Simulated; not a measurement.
**Moving the knobs of a GW run on ZrTiO4 (P2_12_12)**

A base run on ZrTiO4 (P2_12_12), then changed inputs.

Calculated with an electronic-structure code; G0W0 on LDA, plane waves, PAW; PAW set soft_1.

In doubt: masses and optical values from hybrid runs of this build are listed as unsure (step 3), which bears on the screening that GW takes from such a start.

## Step 1: The structure

The structure is orthorhombic, space group P2_12_12 (No. 18). Conventional cell: a = 4.743 Å, b = 5.104 Å, c = 5.651 Å, α = 90.00°, β = 90.00°, γ = 90.00°. Zr has 6 O at 2.03 to 2.21 Å nearest. Nearest to Ti lie 6 O at 1.90 to 2.06 Å. O has 2 Ti at 1.90 to 2.02 Å and 1 Zr at 2.21 Å nearest. Nearest to O lie 2 Zr at 2.03 to 2.06 Å and 1 Ti at 2.06 Å. Farther neighbours and most contacts between anions are not listed.

Coordinates:

```cif
data_structure
_symmetry_space_group_name_H-M 'P 1'
_symmetry_Int_Tables_number 1
_cell_length_a 4.7427
_cell_length_b 5.1038
_cell_length_c 5.6507
_cell_angle_alpha 90.000
_cell_angle_beta 90.000
_cell_angle_gamma 90.000
_cell_volume 136.78
loop_
_atom_site_label
_atom_site_type_symbol
_atom_site_fract_x
_atom_site_fract_y
_atom_site_fract_z
_atom_site_occupancy
Zr1 Zr 0.00000 0.50000 0.42203 1
Zr2 Zr 0.50000 0.00000 0.57797 1
Ti3 Ti 0.00000 0.00000 0.07107 1
Ti4 Ti 0.50000 0.50000 0.92893 1
O5 O 0.73671 0.17689 0.87517 1
O6 O 0.76329 0.67689 0.12483 1
O7 O 0.23671 0.32311 0.12483 1
O8 O 0.26329 0.82311 0.87517 1
O9 O 0.28320 0.33981 0.64871 1
O10 O 0.21680 0.83981 0.35129 1
O11 O 0.78320 0.16019 0.35129 1
O12 O 0.71680 0.66019 0.64871 1
```

The cell and positions are those that the Materials Project relaxed with its own functionals (PBE, PBE+U or r2SCAN), kept fixed.

## Step 2: The base run: 2×2×2 mesh, 348 empty bands, screening to 108 eV, PAW set soft_1 files

G0W0 replaces the xc potential by the self-energy, built once from these orbitals. Only a window of levels is corrected, while the sums run over the empty bands that the input names. This step takes PAW set soft_1 files.

File input.yaml:

```yaml
crystal:
  lattice:
    - [4.74274337, 0.0, 0.0]
    - [0.0, 5.10380047, 0.0]
    - [0.0, 0.0, 5.65073233]
  atoms:
    - { symbol: Zr, position: [0.0, 0.5, 0.42203222] }
    - { symbol: Zr, position: [0.5, 0.0, 0.57796778] }
    - { symbol: Ti, position: [0.0, 0.0, 0.07107427] }
    - { symbol: Ti, position: [0.5, 0.5, 0.92892573] }
    - { symbol: O, position: [0.73671485, 0.17688986, 0.87517424] }
    - { symbol: O, position: [0.76328515, 0.67688986, 0.12482576] }
    - { symbol: O, position: [0.23671485, 0.32311014, 0.12482576] }
    - { symbol: O, position: [0.26328515, 0.82311014, 0.87517424] }
    - { symbol: O, position: [0.28320287, 0.33981253, 0.64871139] }
    - { symbol: O, position: [0.21679713, 0.83981253, 0.35128861] }
    - { symbol: O, position: [0.78320287, 0.16018747, 0.35128861] }
    - { symbol: O, position: [0.71679713, 0.66018747, 0.64871139] }
kpoints:
  mp_grid: { grid: [2, 2, 2] }
hamiltonian:
  xc: lda
  pseudopotentials: { kind: paw, paw: { folder: soft_1 }, xc_functional: pbe }
scf:
  occupations: { method: fixed }
gw:
  n_empty_bands: 348
  ecut_chi: 108
  qp_bands: [v4, c4]
  qp_kpoints: band_edges
  screening: { model: contour_deformation }
```

Run with:

```bash
$ dft run input.yaml --threads 3 --pin off --max-ram 92160MiB --backend cuda --events-out ev --progress --plain --runs-dir out --devices 1 --max-vram 13GiB
```

Numbers of over 12 decimals in the logs are rounded to 6 here.

The program printed:

```text
GPUs: using 1 of 1 available (devices: 1).
Engine: dft, x86_64-unknown-linux-gnu
Pseudopotentials: kind: paw
Pseudopotential: Zr, paw, valence charge 12, recommended cutoff 420 eV (normal), soft_1/Zr.paw
Pseudopotential: Ti, paw, valence charge 12, recommended cutoff 420 eV (normal), soft_1/Ti.paw
Pseudopotential: O, paw, valence charge 6, recommended cutoff 420 eV (normal), soft_1/O.paw
Functional definition: SPW92
  exchange = slater_x
  correlation = pw_c
device memory: the entry about to start is reckoned to put 2.4 GiB on a device that reports 21.7 GiB free (of which the cap on the GPU budget leaves the run 13.0 GiB)
GPU FFT provider: cuFFT
GPU libraries: cuBLAS 13.8.2, cuFFT 12.4.0, cuSOLVER 12.3.4
Crystal: 12 atoms, lattice volume = 136.782 Å³
Basis set: ecut = 420 eV, 2673 PW (Γ)
Bands: 60, of which v1, the nominal top of the filled ones, is band 48 counted from 1 (47 counted from 0)
Symmetry: 4 space group operations
Space group: P21212 (ITA 18), of the structure as read, at distance tolerance 5.2e-5 Å
k-points: 8
Non-local potential: Zr, projectors of the file, l = 0: 3, l = 1: 2, l = 2: 2, l = 3: 1
Non-local potential: Ti, projectors of the file, l = 0: 3, l = 1: 2, l = 2: 3, l = 3: 1
Non-local potential: O, projectors of the file, l = 0: 2, l = 1: 2, l = 2: 1
PAW form: soft (Blöchl's): semilocal exchange-correlation on the pseudo side does not see the compensation charge
PAW frozen core: Zr, regenerated for the run's functional, and the local potential with it (the file was generated under x = pbe(κ = 0.804, μ = 0.219515), c = pbe(β = 0.066725))
PAW frozen core: Ti, regenerated for the run's functional, and the local potential with it (the file was generated under x = pbe(κ = 0.804, μ = 0.219515), c = pbe(β = 0.066725))
PAW frozen core: O, regenerated for the run's functional, and the local potential with it (the file was generated under x = pbe(κ = 0.804, μ = 0.219515), c = pbe(β = 0.066725))
PAW one-centre angular grid: Zr, 590 points (default); XC on 64 Gauss nodes
PAW one-centre angular grid: Ti, 590 points (default); XC on 64 Gauss nodes
PAW one-centre angular grid: O, 110 points (default); XC on 64 Gauss nodes
Initial density: superposition of atomic densities (chi_scale 0.1, normalization cell, long waves kept (reshape's long-wave potential 0.06 eV rms))
Initial wavefunctions: pseudopotential atomic-orbital guess
GPU buffer pool allocated for 46080 grid points (all kernels)
GPU transforms: local potential and band sums: pruned to the plane-wave sphere, on 32×36×40
Functional: x = slater, c = lda
SCF iter   1: F=—  HF=-17517.770830 eV  |F-HF|=—  |Δ(HF+E_count)|=         —  Δρ=5.67e-2  dr2=4.55e0  ethr=3.10e-3  ⟨swp⟩=3.4  Hψ=1424  notcnv=0  defer=38
[...]
NSCF: frozen V_eff on 8 k-points
[...]
device memory: the entry about to start is reckoned to put 4.6 GiB on a device that reports 22.8 GiB free (of which the cap on the GPU budget leaves the run 13.0 GiB)
NSCF: frozen V_eff on 8 k-points
G₀W₀ screening: q 1/8
[... further progress lines ...]
SCF converged after 10 iterations
Free energy (F): -17516.866995 eV
Harris-Foulkes:  -17516.866995 eV  (|F-HF|=1.27e-9)
Internal energy: -17516.866995 eV  (E = F + TS)
E sigma→0 (E₀):  -17516.866995 eV
Fermi energy:    8.631895 eV
--- Per-component energies (eV) ---
  E_band       = -636.977451
  E_kinetic    = 2527.571745
  E_local      = -5804.372300  (includes V_loc(G=0)·N_el)
  E_nonlocal   = 707.974579
  E_hartree    = 2100.580963
  E_xc         = -1102.569337
  E_vxc        = -1381.682450  (∫ρ·V_xc dr)
  E_paw        = -8911.436146  (= ΣΔE_a)
  E_vpaw       = -887.637304  (= ΣTr[D̂ρ^β])
  E_aug_tail   = 0.006144  (compensation charges beyond the density's cutoff)
  E_ewald      = -7036.790716
  E_core_change = 2.168073  (= ΣΔE_core)
  E_smearing   = -0.000000  (= −TS)
  E_closure    = -0.000000  (closes the sum)
  Σ components = -17516.866995   (vs F -17516.866995, Δ=0.00e0)
--- Band table (eV; the first three rows and the last of 8) ---
  k-point 0: bands = [... 44 lower, 8.1738, 8.3120, 8.5797, 8.6319, 11.2934, 11.6139, 11.6778, 12.1843, ... 8 higher]
  k-point 1: bands = [... 44 lower, 7.7204, 7.7817, 8.4861, 8.5785, 11.3696, 11.8181, 11.9626, 12.1276, ... 8 higher]
  k-point 2: bands = [... 44 lower, 8.2187, 8.2187, 8.4812, 8.4812, 11.3928, 11.3928, 12.2346, 12.2346, ... 8 higher]
  k-point 7: bands = [... 44 lower, 7.8894, 7.8894, 7.9188, 7.9188, 11.7864, 11.7864, 11.8253, 11.8253, ... 8 higher]
--- G₀W₀: contour deformation, 6 samples at zero and on the imaginary axis and 1 off it, 8 q-points, 348 empty bands' worth ---
  eigenvalues of the whole cell's RPA ε∞ on this k-mesh (on a slab, of 1 + 4πα/V) = 5.8375, 6.4840, 6.6876; static W/v taken at q = 0 is 0.156845
  gw.qp_kpoints: band_edges: 8 of 8 stored k-points solved, in 1 pass; an edge of the gap read off the rows below is read off those points alone
    ik  band        ε_KS         Σx   Σc(E_QP)       V_xc       Z   E_QP_lin       E_QP  E_QP is
     0    45      8.1738   -25.8516     4.5014   -21.2349  0.7288     8.0582     8.0585  root
     0    46      8.3120   -25.6281     4.7606   -20.6759  0.7255     8.1197     8.1204  root
     0    47      8.5797   -25.8278     4.8630   -20.7612  0.7285     8.3755     8.3762  root
     0    48      8.6319   -25.7071     4.6754   -20.9337  0.7197     8.5336     8.5339  root
     0    49     11.2934   -13.2612    -7.3241   -22.2356  0.7175    13.0148    12.9438  root
     0    50     11.6139   -13.7267    -7.1254   -22.4512  0.7122    13.2857    13.2130  root
     0    51     11.6778   -13.5824    -6.7583   -21.9230  0.7224    13.3237    13.2600  root
     0    52     12.1843   -14.4348    -7.2181   -23.2319  0.6984    13.8501    13.7634  root
[...]
7    49     11.7864   -13.7080    -7.2319   -22.5345  0.7092    13.4580    13.3809  root
     7    50     11.7864   -13.7080    -7.2319   -22.5345  0.7092    13.4580    13.3809  root
     7    51     11.8253   -13.6414    -6.9940   -22.2203  0.7149    13.4810    13.4102  root
     7    52     11.8253   -13.6414    -6.9940   -22.2203  0.7149    13.4810    13.4102  root
```

Run time: 15 s. Hardware: 1 × NVIDIA H100 80GB HBM3 (shared by 6 runs) with 3 threads of AMD EPYC 7R13 (Zen 3), shared host; peak memory 1.4 GiB.

The column dr2 measures how far the density is from self-consistency, as an energy; F and HF (Harris–Foulkes) agree once it is small.

Numbers from this step:

| Property | Result |
| --- | --- |
| bands summed | 396 |
| RPA ε∞ on this mesh (eigenvalues) | 5.838, 6.484, 6.688 |
| plane waves in the screening matrix | 353 |
| q-points in the mesh | 8 |
| G0W0 gap on the mesh | 4.410 eV |
| k of the valence top | 0, 0, 0 |
| k of the conduction bottom | 0, 0, 0 |
| starting gap on the mesh | 2.662 eV |
| Z at the valence top | 0.7197 |
| Z at the conduction bottom | 0.7175 |
| least direct G0W0 gap on the computed points | 4.410 eV |

The gap on the mesh goes from 2.66 eV to 4.41 eV, a correction of +1.75 eV. Between the two edge states, bare exchange in place of the xc potential would open the gap by 13.75 eV, and correlation takes back 12.00 eV.

## Step 3: Variant: starting point

This step: G0W0 on Hartree-Fock, plane waves, PAW; PAW set soft_1.

Changes to input.yaml since step 2:

```diff
@@ -21,4 +21,4 @@
 hamiltonian:
-  xc: lda
-  pseudopotentials: { kind: paw, paw: { folder: soft_1 }, xc_functional: pbe }
+  xc: hf
+  pseudopotentials: { kind: paw, paw: { folder: soft_1 } }
 scf:
@@ -26,4 +26,4 @@
 gw:
-  n_empty_bands: 348
-  ecut_chi: 108
+  n_empty_bands: 310
+  ecut_chi: 100
   qp_bands: [v4, c4]
```

The program printed:

```text
GPUs: using 1 of 1 available (devices: 1).
[...]
davidson cushion auto → on  (no smearing: the cushion is to keep the highest requested band from converging to the state above it; pin scf.eigensolver.cushion to override)
[...]
GPU FFT provider: cuFFT
GPU libraries: cuBLAS 13.8.2, cuFFT 12.4.0, cuSOLVER 12.3.4
Crystal: 12 atoms, lattice volume = 136.782 Å³
Basis set: ecut = 420 eV, 2673 PW (Γ)
Bands: 60, of which v1, the nominal top of the filled ones, is band 48 counted from 1 (47 counted from 0)
Symmetry: 4 space group operations
[...]
k-points: 8
[...]
GPU buffer pool allocated for 46080 grid points (all kernels)
[...]
SCF iter   1: F=—  HF=-17702.715252 eV  |F-HF|=—  |Δ(HF+E_count)|=         —  Δρ=7.57e-2  dr2=8.35e0  ethr=1.00e-1  ⟨swp⟩=3.0  Hψ=1405  notcnv=0
[...]
SCF iter   8: F=-17701.718338 eV  HF=-17701.718413 eV  |F-HF|=7.47e-5  |Δ(HF+E_count)|=   2.91e-4  Δρ=2.91e-4  dr2=1.03e-4  ethr=1.01e-7  ⟨swp⟩=3.1  Hψ=2307  notcnv=0
SCF 1 stopped early in 8 iterations: F = -17701.718338 eV  dr2 = 1.03e-4
[...]
GPU FFT provider: cuFFT
GPU libraries: cuBLAS 13.8.2, cuFFT 12.4.0, cuSOLVER 12.3.4
[...]
GPU buffer pool allocated for 46080 grid points (all kernels)
[...]
Frozen-core exchange: fock
[...]
Internal energy: -17722.464103 eV  (E = F + TS)
E sigma→0 (E₀):  -17722.464103 eV
Fermi energy:    4.275454 eV
[...]
--- Band table (eV; the first three rows and the last of 8) ---
  k-point 0: bands = [... 44 lower, 3.8531, 3.8821, 4.1056, 4.2755, 17.9430, 18.0880, 18.1811, 18.7437, ... 2 higher]
  k-point 1: bands = [... 44 lower, 3.0771, 3.2628, 4.0578, 4.1576, 18.0225, 18.3631, 18.3863, 18.6950, ... 2 higher]
  k-point 2: bands = [... 44 lower, 3.8533, 3.8533, 3.9994, 3.9994, 17.8639, 17.8639, 18.8825, 18.8825, ... 2 higher]
  k-point 7: bands = [... 44 lower, 3.3291, 3.3291, 3.3711, 3.3711, 18.3538, 18.3538, 18.3555, 18.3555, ... 2 higher]
  guard bands above this table: 6 of the run's 60 bands. The solve was not asked for them (output.publish_guard_bands: true or output.eigenvalues: true publishes all)
[...]
0    45      3.8531   -26.5562     3.1670   -26.4889  0.8793     6.9276     6.9528  root
     0    46      3.8821   -26.0543     3.1984   -25.9926  0.8777     6.9919     7.0187  root
     0    47      4.1056   -26.2779     3.2930   -26.2188  0.8780     7.3111     7.3396  root
     0    48      4.2755   -26.3793     3.2655   -26.3111  0.8771     7.4447     7.4727  root
     0    49     17.9430   -11.1541    -4.3132   -11.1961  0.8782    13.7270    13.6718  root
     0    50     18.0880   -11.1893    -4.0935   -11.2279  0.8822    14.0804    14.0331  root
     0    51     18.1811   -11.3989    -4.2064   -11.4342  0.8790    14.0621    14.0098  root
     0    52     18.7437   -10.7567    -3.9114   -10.7977  0.8891    14.9134    14.8733  root
[...]
7    49     18.3538   -11.2817    -4.1555   -11.3202  0.8797    14.2871    14.2368  root
     7    50     18.3538   -11.2817    -4.1555   -11.3202  0.8797    14.2871    14.2368  root
     7    51     18.3555   -11.4899    -4.0956   -11.5268  0.8811    14.3448    14.2968  root
     7    52     18.3555   -11.4899    -4.0956   -11.5268  0.8811    14.3448    14.2968  root
[key lines of the parts left out:]
Free energy (F): -17722.464103 eV
```

Wall time 2 min (1 × NVIDIA H100 80GB HBM3 (shared by 6 runs) with 3 threads); peak memory 1.6 GiB; 2.3 min of CPU time.

The G0W0 gap on the mesh is 6.199 eV.

Against the base:

```csv
setting,base,variant
start,LDA,Hartree-Fock
empty bands,348,310
screening cutoff (eV),108,100
```

```csv
quantity,variant,base
starting gap on the mesh,13.588,2.662
G0W0 gap on the mesh,6.199,4.410
least direct G0W0 gap on the computed points,6.199,4.410
Z at the valence top,0.877,0.720
Z at the conduction bottom,0.878,0.717
```

## Step 4: Variant: norm-conserving files, smooth pair densities

This step: G0W0 on LDA, plane waves, norm-conserving pseudopotentials.

Changes to input.yaml since step 3:

```diff
@@ -21,4 +21,4 @@
 hamiltonian:
-  xc: hf
-  pseudopotentials: { kind: paw, paw: { folder: soft_1 } }
+  xc: lda
+  pseudopotentials: { kind: nc }
 scf:
@@ -26,4 +26,4 @@
 gw:
-  n_empty_bands: 310
-  ecut_chi: 100
+  n_empty_bands: 222
+  ecut_chi: 80
   qp_bands: [v4, c4]
@@ -31 +31,2 @@
   screening: { model: contour_deformation }
+  pair_densities: pseudo
```

The program printed:

```text
GPUs: using 1 of 1 available (devices: 1).
[...]
GPU FFT provider: cuFFT
GPU libraries: cuBLAS 13.8.2, cuFFT 12.4.0, cuSOLVER 12.3.4
Crystal: 12 atoms, lattice volume = 136.782 Å³
Basis set: ecut = 1142.878222 eV, 12005 PW (Γ)
Bands: 60, of which v1, the nominal top of the filled ones, is band 48 counted from 1 (47 counted from 0)
Symmetry: 4 space group operations
[...]
k-points: 8
[...]
GPU buffer pool allocated for 207360 grid points (all kernels)
[...]
SCF iter   1: F=—  HF=-9605.451641 eV  |F-HF|=—  |Δ(HF+E_count)|=         —  Δρ=6.29e-2  dr2=5.43e0  ethr=3.10e-3  ⟨swp⟩=5.0  Hψ=1575  notcnv=0  defer=73
[...]
SCF iter  10: F=-9603.773970 eV  HF=-9603.773970 eV  |F-HF|=3.82e-11  |Δ(HF+E_count)|=   3.34e-8  Δρ=1.61e-6  dr2=2.03e-9  ethr=1.04e-10  ⟨swp⟩=13.1  Hψ=1724  notcnv=0
SCF 1 converged in 10 iterations: F = -9603.773970 eV  dr2 = 2.03e-9
[...]
G₀W₀ screening: q 1/8
[... further progress lines ...]
SCF converged after 10 iterations
Free energy (F): -9603.773970 eV
[...]
Internal energy: -9603.773970 eV  (E = F + TS)
E sigma→0 (E₀):  -9603.773970 eV
Fermi energy:    8.732258 eV
[...]
--- Band table (eV; the first three rows and the last of 8) ---
  k-point 0: bands = [... 44 lower, 8.2696, 8.4147, 8.6832, 8.7323, 11.4247, 11.7389, 11.8040, 12.3129, ... 8 higher]
  k-point 1: bands = [... 44 lower, 7.8192, 7.8851, 8.5878, 8.6799, 11.5010, 11.9443, 12.0895, 12.2576, ... 8 higher]
  k-point 2: bands = [... 44 lower, 8.3208, 8.3208, 8.5831, 8.5831, 11.5183, 11.5183, 12.3642, 12.3642, ... 8 higher]
  k-point 7: bands = [... 44 lower, 7.9918, 7.9918, 8.0214, 8.0214, 11.9135, 11.9135, 11.9535, 11.9535, ... 8 higher]
[...]
0    45      8.2696   -24.9600     4.7632   -19.9724  0.7335     8.0443     8.0452  root
     0    46      8.4147   -24.6529     4.9766   -19.3796  0.7295     8.1163     8.1180  root
     0    47      8.6832   -24.9871     5.0818   -19.6003  0.7329     8.3765     8.3782  root
     0    48      8.7323   -24.8296     4.9128   -19.7084  0.7244     8.5231     8.5239  root
     0    49     11.4247   -11.9023    -6.7415   -20.1873  0.7232    13.0275    12.9682  root
     0    50     11.7389   -12.2989    -6.5605   -20.3461  0.7181    13.2849    13.2256  root
     0    51     11.8040   -12.1688    -6.2318   -19.8686  0.7281    13.3239    13.2719  root
     0    52     12.3129   -12.9649    -6.6302   -21.0599  0.7048    13.8467    13.7777  root
[...]
7    49     11.9135   -12.2594    -6.6574   -20.3973  0.7153    13.4562    13.3939  root
     7    50     11.9135   -12.2594    -6.6574   -20.3973  0.7153    13.4562    13.3939  root
     7    51     11.9535   -12.2390    -6.4417   -20.1568  0.7207    13.4876    13.4296  root
     7    52     11.9535   -12.2390    -6.4417   -20.1568  0.7207    13.4876    13.4296  root
```

It took 22 s on 1 × NVIDIA H100 80GB HBM3 (shared by 6 runs) with 3 threads; peak memory 1.6 GiB.

The G0W0 gap on the mesh is 4.444 eV.

Against the base:

```csv
setting,base,variant
files,PAW set soft_1,norm-conserving
empty bands,348,222
screening cutoff (eV),108,80
pair densities,-,pseudo
```

```csv
quantity,variant,base
starting gap on the mesh,2.692,2.662
G0W0 gap on the mesh,4.444,4.410
least direct G0W0 gap on the computed points,4.444,4.410
Z at the valence top,0.724,0.720
Z at the conduction bottom,0.723,0.717
```

## Step 5: Results

- base: 4.41 eV, 15 s
- starting point: 6.20 eV, 2 min
- norm-conserving files, smooth pair densities: 4.44 eV, 22 s

**Reading.** Starting point: the gap moves by +1.79 eV and the time by a factor of 7.8. The variant differs from the base in start, empty bands and screening cutoff together, so the change can't be laid to one of them. Norm-conserving files, smooth pair densities: the gap moves by +0.03 eV (the plane-wave cutoff goes from 420 to 1142.88 eV). The variant differs from the base in files, empty bands, screening cutoff and pair densities together, so the change can't be laid to one of them. All runs here use a coarse mesh and modest cutoffs; they test settings and are not final values. The 2×2×2 mesh is coarse for this cell (its supercell is 9 Å along the shortest edge). The RPA ε∞ on it, from the LDA start, is 5.84, 6.48 and 6.69; such meshes misread the long-range screening, most where the gap is narrow. The many-body steps are scalar-relativistic: spin-orbit coupling is not in them.

[Paths, hosts, dates, memory and timing lines, banners, echoed tables and standing remarks are left out of the program output.]

[Logs are printed without paths, hosts, clocks, repeated set-up lines and the standing remarks that a program may print on its own settings, such as how far it seeks lower states.]

[Runs of the session that timed out or met a known fault of the program may be left out.]

[Cells called generated may have been cut or substituted from an entry of the Crystallography Open Database or the Materials Project.]

[Hosts, paths, dates, database ids (printed as entryN), source tags and the programs' standing remarks are cut or masked in the printed files.]
